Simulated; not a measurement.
# Quasiparticle gap of LiBH4 (Ama2), part 2 of 2

Aim: the quasiparticle gap of LiBH4 (Ama2), starting from PBE.

PBE, then G0W0 on it, plane waves, PAW. Known limits of the many-body steps: finite bands, screening cutoff and k mesh; no spin-orbit coupling in G0W0.

So far. Step 2 (The PBE band structure): Over mesh and path the gap is 5.408 eV, from k = (0.000, 0.000, 0.333) to k = (0.000, 0.500, -0.500). The least direct gap found is 6.205 eV, at k = (0.000, 0.500, -0.500).

In doubt: masses and optical values from hybrid runs of this build are listed as unsure (in some of the runs), which bears on the screening that GW takes from such a start.

### Step 3. The quasiparticle correction

G0W0 replaces the xc potential by a self-energy built once from the orbitals of the start. Levels are corrected in the window of bands that the input names, at points of the mesh.

This step: G0W0 on PBE, plane waves, PAW.

The input, input.yaml:

```yaml
crystal:
  lattice:
    - [6.395167, 0.0, 0.0]
    - [0.0, 2.815843, 2.789496]
    - [0.0, -2.815843, 2.789496]
  atoms:
    - { symbol: Li, position: [0.5, 0.005481, 0.005481] }
    - { symbol: Li, position: [0.0, 0.005481, 0.005481] }
    - { symbol: B, position: [0.75, 0.514749, 0.981264] }
    - { symbol: B, position: [0.25, 0.981264, 0.514749] }
    - { symbol: H, position: [0.594836, 0.52733, 0.163225] }
    - { symbol: H, position: [0.405164, 0.163225, 0.52733] }
    - { symbol: H, position: [0.905164, 0.52733, 0.163225] }
    - { symbol: H, position: [0.094836, 0.163225, 0.52733] }
    - { symbol: H, position: [0.75, 0.738911, 0.773245] }
    - { symbol: H, position: [0.25, 0.773245, 0.738911] }
    - { symbol: H, position: [0.75, 0.256414, 0.810946] }
    - { symbol: H, position: [0.25, 0.810946, 0.256414] }
kpoints:
  mp_grid: { grid: [2, 4, 4] }
hamiltonian:
  xc: pbe
scf:
  occupations: { method: fixed }
gw:
  n_empty_bands: 419
  ecut_chi: 150.0
  qp_bands: [v4, c4]
  qp_kpoints: band_edges
  screening: { model: contour_deformation }
```

Command:

```bash
$ dft run input.yaml --threads 3 --pin off --max-ram 64512MiB --backend cuda --events-out ev --progress --plain --runs-dir out --devices 1 --max-vram 24GiB  # rebuilt from the run's record
```

Numbers of over 12 decimals in the logs are rounded to 6 here.

The program printed:

```text
GPUs: using 1 of 1 available (devices: 1).
[...]
GPU FFT provider: cuFFT
GPU libraries: cuBLAS 13.8.2, cuFFT 12.4.0, cuSOLVER 12.3.4
Crystal: 12 atoms, lattice volume = 100.465 Å³
Basis set: ecut = 420 eV, 1981 PW (Γ)
Bands: 22, of which v1, the nominal top of the filled ones, is band 10 counted from 1 (9 counted from 0)
Symmetry: 4 space group operations
[...]
k-points: 14 of 32 (time reversal used)
[...]
GPU buffer pool allocated for 32805 grid points (all kernels)
[...]
SCF iter   1: F=—  HF=-851.973997 eV  |F-HF|=—  |Δ(HF+E_count)|=         —  Δρ=1.08e-3  dr2=7.92e-4  ethr=1.77e-3  ⟨swp⟩=4.6  Hψ=1343  notcnv=0  defer=129
[...]
SCF iter   6: F=-851.974743 eV  HF=-851.974743 eV  |F-HF|=1.07e-9  |Δ(HF+E_count)|=   4.92e-8  Δρ=7.25e-7  dr2=3.76e-10  ethr=6.06e-11  ⟨swp⟩=6.4  Hψ=1622  notcnv=0
SCF 1 converged in 6 iterations: F = -851.974743 eV  dr2 = 3.76e-10
[...]
NSCF: frozen V_eff on 14 k-points, pencils in batches of 32, up to order 88
the band table was solved once the SCF had ended and its energy, with any forces and stress, was formed, with the checks that follow a solve (1397 applications of the Hamiltonian). They found nothing against the state; the energy, forces and stress were not computed again (output.eigenvalues in the input reference)
[...]
NSCF: frozen V_eff on 14 k-points
G₀W₀ screening: q 1/14
[... further progress lines ...]
[...]
SCF converged after 6 iterations
Free energy (F): -851.974743 eV
[...]
Internal energy: -851.974743 eV  (E = F + TS)
E sigma→0 (E₀):  -851.974743 eV
Fermi energy:    -2.101070 eV
[...]
--- Band table (eV; the first three rows and the last of 14) ---
  k-point 0: bands = [... 6 lower, -2.9118, -2.3305, -2.2564, -2.1805, 4.2108, 5.2121, 6.4673, 6.6497, ... 8 higher]
  k-point 1: bands = [... 6 lower, -3.1987, -2.5932, -2.5786, -2.1011, 4.8290, 5.9316, 6.3737, 7.0679, ... 8 higher]
  k-point 2: bands = [... 6 lower, -3.6539, -3.0313, -2.3852, -2.1128, 5.6223, 6.2153, 6.3263, 6.4707, ... 8 higher]
  k-point 13: bands = [... 6 lower, -3.5633, -3.5633, -3.0311, -3.0311, 4.1153, 4.1153, 6.6772, 6.6772, ... 8 higher]
--- G₀W₀: contour deformation, 6 samples at zero and on the imaginary axis and 1 off it, 32 q-points, 419 empty bands' worth ---
  eigenvalues of the whole cell's RPA ε∞ on this k-mesh (on a slab, of 1 + 4πα/V) = 2.4052, 2.4097, 2.4115; static W/v taken at q = 0 is 0.415127
  bands read: the sum over 429 bands ends inside a degenerate multiplet in 4 slots, whose members it reads at an even weight; the widest, k=7: bands 429 to 430 (counted from 1) at 1/2 each
  gw.qp_kpoints: band_edges: 11 of 14 stored k-points solved, in 1 pass; an edge of the gap read off the rows below is read off those points alone
    valence top: of the k-points left out ik 4 came nearest to being solved in a further pass, in band 10 (counted from 1, as in the quasiparticle table): it holds the edge there only if its correction is more favourable than any solved in that band by at least 0.505 eV; those differ by 0.103 eV
    conduction bottom: of the k-points left out ik 4 came nearest to being solved in a further pass, in band 11 (counted from 1, as in the quasiparticle table): it holds the edge there only if its correction is more favourable than any solved in that band by at least 0.795 eV; those differ by 0.218 eV
    ik  band        ε_KS         Σx   Σc(E_QP)       V_xc       Z   E_QP_lin       E_QP  E_QP is
     0     7     -2.9118   -16.9894     2.3640   -12.5489  0.7964    -5.0408    -4.9884  root
     0     8     -2.3305   -17.1758     2.1353   -13.0101  0.8017    -4.4059    -4.3609  root
     0     9     -2.2564   -17.1484     2.1041   -13.0458  0.8025    -4.2975    -4.2550  root
     0    10     -2.1805   -17.0884     2.0839   -13.0147  0.8028    -4.2124    -4.1704  root
     0    11      4.2108    -3.8435    -3.3069    -7.9814  0.8478     5.0470     5.0418  root
     0    12      5.2121    -4.8624    -3.5903    -9.3235  0.8371     6.0894     6.0829  root
     0    13      6.4673    -3.8837    -3.5718    -8.4711  0.8432     7.4917     7.4828  root
     0    14      6.6497    -3.5191    -3.6738    -8.3622  0.8424     7.8312     7.8190  root
     1     7     -3.1987   -16.9678     2.4170   -12.4621  0.7948    -5.3418    -5.2874  root
     1     8     -2.5932   -16.9682     2.1876   -12.7251  0.8009    -4.6964    -4.6486  root
     1     9     -2.5786   -16.9205     2.1941   -12.6970  0.8004    -4.6545    -4.6080  root
     1    10     -2.1011   -17.2190     2.0802   -13.1594  0.8025    -4.1217    -4.0804  root
     1    11      4.8290    -3.8625    -3.3545    -8.0397  0.8460     5.6572     5.6517  root
     1    12      5.9316    -4.6401    -3.6618    -9.2218  0.8343     6.8592     6.8515  root
     1    13      6.3737    -3.7566    -3.5808    -8.3840  0.8421     7.4299     7.4203  root
     1    14      7.0679    -4.0967    -3.6914    -8.8186  0.8345     8.1091     8.0984  root
     2     7     -3.6539   -16.4620     2.4971   -11.7989  0.7943    -5.8827    -5.8199  root
     2     8     -3.0313   -16.6737     2.2719   -12.3047  0.7992    -5.1815    -5.1285  root
     2     9     -2.3852   -17.1689     2.1901   -12.9572  0.8003    -4.4520    -4.4067  root
     2    10     -2.1128   -17.1744     2.0723   -13.1291  0.8025    -4.1270    -4.0859  root
     2    11      5.6223    -3.7155    -3.4145    -7.9719  0.8442     6.4704     6.4643  root
     2    12      6.2153    -4.2778    -3.5372    -8.7977  0.8391     7.2064     7.1980  root
     2    13      6.3263    -3.8579    -3.5828    -8.4075  0.8367     7.3021     7.2931  root
     2    14      6.4707    -4.2801    -3.7383    -9.1005  0.8343     7.5640     7.5528  root
     3     7     -3.7077   -16.8234     2.5532   -12.1318  0.7917    -5.9079    -5.8461  root
     3     8     -3.0512   -16.8374     2.3276   -12.4408  0.7972    -5.1724    -5.1202  root
     3     9     -2.7812   -16.8435     2.2342   -12.5353  0.7999    -4.9053    -4.8552  root
     3    10     -2.4386   -16.8853     2.1369   -12.7476  0.8011    -4.4836    -4.4394  root
     3    11      5.0063    -3.8010    -3.3740    -7.9916  0.8439     5.8285     5.8229  root
     3    12      5.2012    -3.7646    -3.3394    -7.8942  0.8439     5.9967     5.9915  root
     3    13      6.0591    -3.7765    -3.4635    -8.1926  0.8445     7.0194     7.0118  root
     3    14      7.4104    -3.4291    -3.8148    -8.3817  0.8361     8.5613     8.5482  root
     6     7     -3.9333   -16.4195     2.6341   -11.6098  0.7898    -6.1772    -6.1089  root
     6     8     -3.2561   -16.7164     2.3943   -12.1893  0.7966    -5.4460    -5.3890  root
     6     9     -3.1821   -16.6216     2.3350   -12.1737  0.7977    -5.3505    -5.2950  root
     6    10     -2.8902   -16.9008     2.3408   -12.4846  0.7971    -5.0178    -4.9656  root
     6    11      3.3149    -3.3409    -3.0936    -7.1362  0.8537     4.0201     4.0166  root
     6    12      3.5720    -3.3491    -3.1629    -7.2611  0.8522     4.3252     4.3211  root
     6    13      4.9115    -3.4763    -3.2661    -7.5907  0.8508     5.7651     5.7597  root
     6    14      6.9381    -3.9267    -3.6209    -8.5825  0.8439     7.9829     7.9730  root
[...]
11    11      4.8644    -3.5623    -3.3094    -7.6936  0.8464     5.6918     5.6863  root
    11    12      5.0040    -3.5105    -3.3120    -7.6130  0.8456     5.7996     5.7944  root
    11    13      5.4096    -3.8342    -3.4709    -8.2491  0.8444     6.3609     6.3536  root
    11    14      6.3693    -3.4981    -3.5727    -8.0429  0.8436     7.3499     7.3414  root
    13     7     -3.5633   -16.5920     2.5292   -11.9179  0.7927    -5.7701    -5.7082  root
    13     8     -3.5633   -16.5920     2.5292   -11.9179  0.7927    -5.7701    -5.7082  root
    13     9     -3.0311   -16.5430     2.2551   -12.2114  0.7995    -5.1593    -5.1076  root
    13    10     -3.0311   -16.5430     2.2551   -12.2114  0.7995    -5.1593    -5.1076  root
    13    11      4.1153    -3.7332    -3.1770    -7.6560  0.8485     4.8653     4.8611  root
    13    12      4.1153    -3.7332    -3.1770    -7.6560  0.8485     4.8653     4.8611  root
    13    13      6.6772    -3.6199    -3.5536    -8.0945  0.8407     7.6058     7.5982  root
    13    14      6.6772    -3.6199    -3.5536    -8.0945  0.8407     7.6058     7.5982  root
```

It took 12 s on 1 × NVIDIA H100 80GB HBM3 (shared by 3 runs) with 3 threads of AMD EPYC 7R13 (Zen 3), shared host; peak memory 1.6 GiB; 16 s of CPU time.

Numbers from this step:

```
bands summed                                    : 429
RPA ε∞ on this mesh (eigenvalues)               : 2.405, 2.410, 2.411
plane waves in the screening matrix             : 409
q-points in the mesh                            : 32
G0W0 gap over the corrected points              : 8.097 eV
k of the valence top                            : 0, 0, 0.25
k of the conduction bottom                      : 0, -0.5, -0.5
starting gap on the mesh                        : 5.416 eV
Z at the valence top                            : 0.8025
Z at the conduction bottom                      : 0.8537
least direct G0W0 gap over the corrected points : 8.982 eV
```

Over 11 of 14 irreducible mesh points the G0W0 gap is 8.097 eV, from k = (0.000, 0.000, 0.250) to k = (0.000, -0.500, -0.500). The PBE gap of this run on the mesh is 5.416 eV. The two states that bound the G0W0 gap lie that far apart at the start, so the correction of the gap is 8.097 − 5.416 = +2.681 eV. The start of this run differs from the step before in mesh (4×6×6 and 2×4×4).

Labels follow the order of the start: v1 is the top filled band, c1 the lowest empty one; levels that stay degenerate share a row, the window can cut a multiplet, doubted levels are not marked in this list, bands outside the window were not corrected, and the list may be a part of the corrected levels. The levels before and after the correction (eV, zero at the valence-band top of each column):

|  | conduction bottom | valence top |
| --- | --- | --- |
| Kohn-Sham | 5.42 | 0.00 |
| G0W0 | 8.10 | 0.00 |

|  | level | occupation | energy (eV) |
| --- | --- | --- | --- |
| Kohn-Sham | (0 0 0.25) v3 | 2 | -0.492 |
| Kohn-Sham | (0 0 0.25) v2 | 2 | -0.478 |
| Kohn-Sham | (0 0 0.25) v1 | 2 | 0.000 |
| Kohn-Sham | (0 0 0.25) c1 | 0 | 6.930 |
| Kohn-Sham | (0 0 0.25) c2 | 0 | 8.033 |
| Kohn-Sham | (0 0 0.25) c3 | 0 | 8.475 |
| Kohn-Sham | (0 -0.5 -0.5) v3 | 2 | -1.155 |
| Kohn-Sham | (0 -0.5 -0.5) v2 | 2 | -1.081 |
| Kohn-Sham | (0 -0.5 -0.5) v1 | 2 | -0.789 |
| Kohn-Sham | (0 -0.5 -0.5) c1 | 0 | 5.416 |
| Kohn-Sham | (0 -0.5 -0.5) c2 | 0 | 5.673 |
| Kohn-Sham | (0 -0.5 -0.5) c3 | 0 | 7.013 |
| G0W0 | (0 0 0.25) v3 | 2 | -0.568 |
| G0W0 | (0 0 0.25) v2 | 2 | -0.528 |
| G0W0 | (0 0 0.25) v1 | 2 | 0.000 |
| G0W0 | (0 0 0.25) c1 | 0 | 9.732 |
| G0W0 | (0 0 0.25) c2 | 0 | 10.932 |
| G0W0 | (0 0 0.25) c3 | 0 | 11.501 |
| G0W0 | (0 -0.5 -0.5) v3 | 2 | -1.309 |
| G0W0 | (0 -0.5 -0.5) v2 | 2 | -1.215 |
| G0W0 | (0 -0.5 -0.5) v1 | 2 | -0.885 |
| G0W0 | (0 -0.5 -0.5) c1 | 0 | 8.097 |
| G0W0 | (0 -0.5 -0.5) c2 | 0 | 8.402 |
| G0W0 | (0 -0.5 -0.5) c3 | 0 | 9.840 |

The parts of the quasiparticle energy for the two states that bound the G0W0 gap, in eV on the run's own scale (QP = start + Σx + Σc − Vxc, with Σc at the quasiparticle energy):

| edge | k | band | start | Σx | Σc | Vxc | Z | QP |
| --- | --- | --- | --- | --- | --- | --- | --- | --- |
| valence top | (0.000, 0.000, 0.250) | 10 | −2.101 | −17.219 | 2.080 | −13.159 | 0.802 | −4.080 |
| conduction bottom | (0.000, -0.500, -0.500) | 11 | 3.315 | −3.341 | −3.094 | −7.136 | 0.854 | 4.017 |

### Step 4. Side by side

Each gap is the least one over the points named; times are wall times on shared hosts, not benchmarks. A G0W0 time includes the run's own self-consistent start. Rows marked * are further runs, not shown as steps, whose inputs differ from the G0W0 step on the same start in the columns given; solver thresholds can differ too. Symmetry makes (0.000, 0.500, -0.500) and (0.000, -0.500, -0.500) one point.

| level | mesh | files, cutoff | bands summed, screening | points | gap (eV) | valence top | conduction bottom | least direct gap (eV) | time |
| --- | --- | --- | --- | --- | --- | --- | --- | --- | --- |
| PBE | 4×6×6 | soft_2 PAW, 420 eV | - | mesh and path | 5.408 | (0.000, 0.000, 0.333) | (0.000, 0.500, -0.500) | 6.205 | 3.2 s |
| G0W0@PBE* | 2×4×4 | soft_2 PAW, 420 eV | 78, 45 eV | 11 of 14 irreducible mesh points | 7.652 | (0.000, 0.000, 0.250) | (0.000, -0.500, -0.500) | 8.611 | 9.1 s |
| G0W0@PBE* | 2×4×4 | soft_2 PAW, 420 eV | 204, 90 eV | 11 of 14 irreducible mesh points | 7.911 | (0.000, 0.000, 0.250) | (0.000, -0.500, -0.500) | 8.824 | 12 s |
| G0W0@PBE | 2×4×4 | soft_2 PAW, 420 eV | 429, 150 eV | 11 of 14 irreducible mesh points | 8.097 | (0.000, 0.000, 0.250) | (0.000, -0.500, -0.500) | 8.982 | 12 s |
| G0W0@PBE* | 2×4×4 | soft_2 PAW, 420 eV | 429, 150 eV, plasmon pole | 11 of 14 irreducible mesh points | 8.045 | (0.000, 0.000, 0.250) | (0.000, -0.500, -0.500) | 8.950 | 20 s |

### Step 5. What came out

```json
{
 "PBE gap over mesh and path": "5.408 eV, from k = (0.000, 0.000, 0.333) to k = (0.000, 0.500, -0.500)",
 "G0W0@PBE gap over 11 of 14 irreducible mesh points": "8.097 eV, from k = (0.000, 0.000, 0.250) to k = (0.000, -0.500, -0.500)",
 "GW settings": "2×4×4 mesh, 419 empty bands, screening to 150 eV",
 "known limits": "finite bands, screening cutoff and k mesh; no spin-orbit coupling in G0W0"
}
```

What this shows: Over 11 of 14 irreducible mesh points the G0W0 gap is 8.097 eV, from k = (0.000, 0.000, 0.250) to k = (0.000, -0.500, -0.500). The PBE gap of this run on the mesh is 5.416 eV. The two states that bound the G0W0 gap lie that far apart at the start, so the correction of the gap is 8.097 − 5.416 = +2.681 eV. The valence state moves by −4.080 − (−2.101) = −1.979 eV and the conduction state by 4.017 − 3.315 = +0.702 eV, on the run's own scale; with 78 bands the edge states move by −1.370 and +0.866 eV, so the split between the edges depends on the bands and cutoff. Over mesh and path, PBE puts the valence top at k = (0.000, 0.000, 0.333), where no G0W0 correction was computed. The G0W0 gap over the whole zone is therefore not known from this run; at its settings it can only be equal to or under the 8.097 eV found, and no correction is carried over from another point. For the start itself the gap is 5.408 eV over mesh and path and 5.416 eV on the mesh of the G0W0 run, in runs that differ in mesh (4×6×6 and 2×4×4). From 78 bands and 45 eV to 429 bands and 150 eV the gap moves by 8.097 − 7.652 = +0.445 eV (rung by rung 7.652, 7.911, 8.097 eV); bands and screening cutoff rise together, so their parts are not told apart. A line in one over the bands through the two highest rungs gives 8.097 + (8.097 − 7.911) × 204 / (429 − 204) = 8.266 eV, and through the pair below 7.911 + (7.911 − 7.652) × 78 / (204 − 78) = 8.071 eV. The two differ by 0.195 eV, not under the 0.030 eV asked, so the law does not hold well over these rungs and the limit is not known. With the plasmon pole model in place of the contour deformation model and all else as in the G0W0@PBE row with 429 bands, the gap differs by 8.045 − 8.097 = −0.052 eV. G0W0 on other starts in this series, not shown as steps and not all at these settings: 8.667 eV on HSE06 (2×4×4, soft_2 PAW, 429 bands, 150 eV) and 8.883 eV on PBE0 (2×4×4, soft_2 PAW, 429 bands, 150 eV). The G0W0 runs are scalar-relativistic. No pair of G0W0 runs that differ in the mesh alone is shown (2×4×4 is a supercell whose nearest images lie 13 Å apart), so the error from the mesh is not known here. G0W0@PBE runs of this series with other atomic data on the same mesh, not shown as steps, give 8.157 eV (hard PAW, 800 eV, 631 bands, screening to 195 eV); where bands and cutoffs differ too, the part of the files is not isolated.

[Paths, hosts, dates, memory and timing lines, banners, echoed tables and standing remarks are left out of the program output.]

[Logs are printed without paths, hosts, clocks, repeated set-up lines and the standing remarks that a program may print on its own settings, such as how far it seeks lower states.]

[Runs of the session that timed out or met a known fault of the program may be left out.]

[Cells called generated may have been cut or substituted from an entry of the Crystallography Open Database or the Materials Project.]

[Hosts, paths, dates, database ids (printed as entryN), source tags and the programs' standing remarks are cut or masked in the printed files.]

[Where an RPA ε∞ is given, it is that of the G0W0 mesh and is not shown converged in it. Names of k-points follow the symmetry that the program found, which can be lower than the space group named. Band edges on a path are those of the sampled points; other points can move an edge, and change direct to indirect where valleys lie close.]

[Hybrid gaps are those of their k-mesh and are not shown converged in it.]
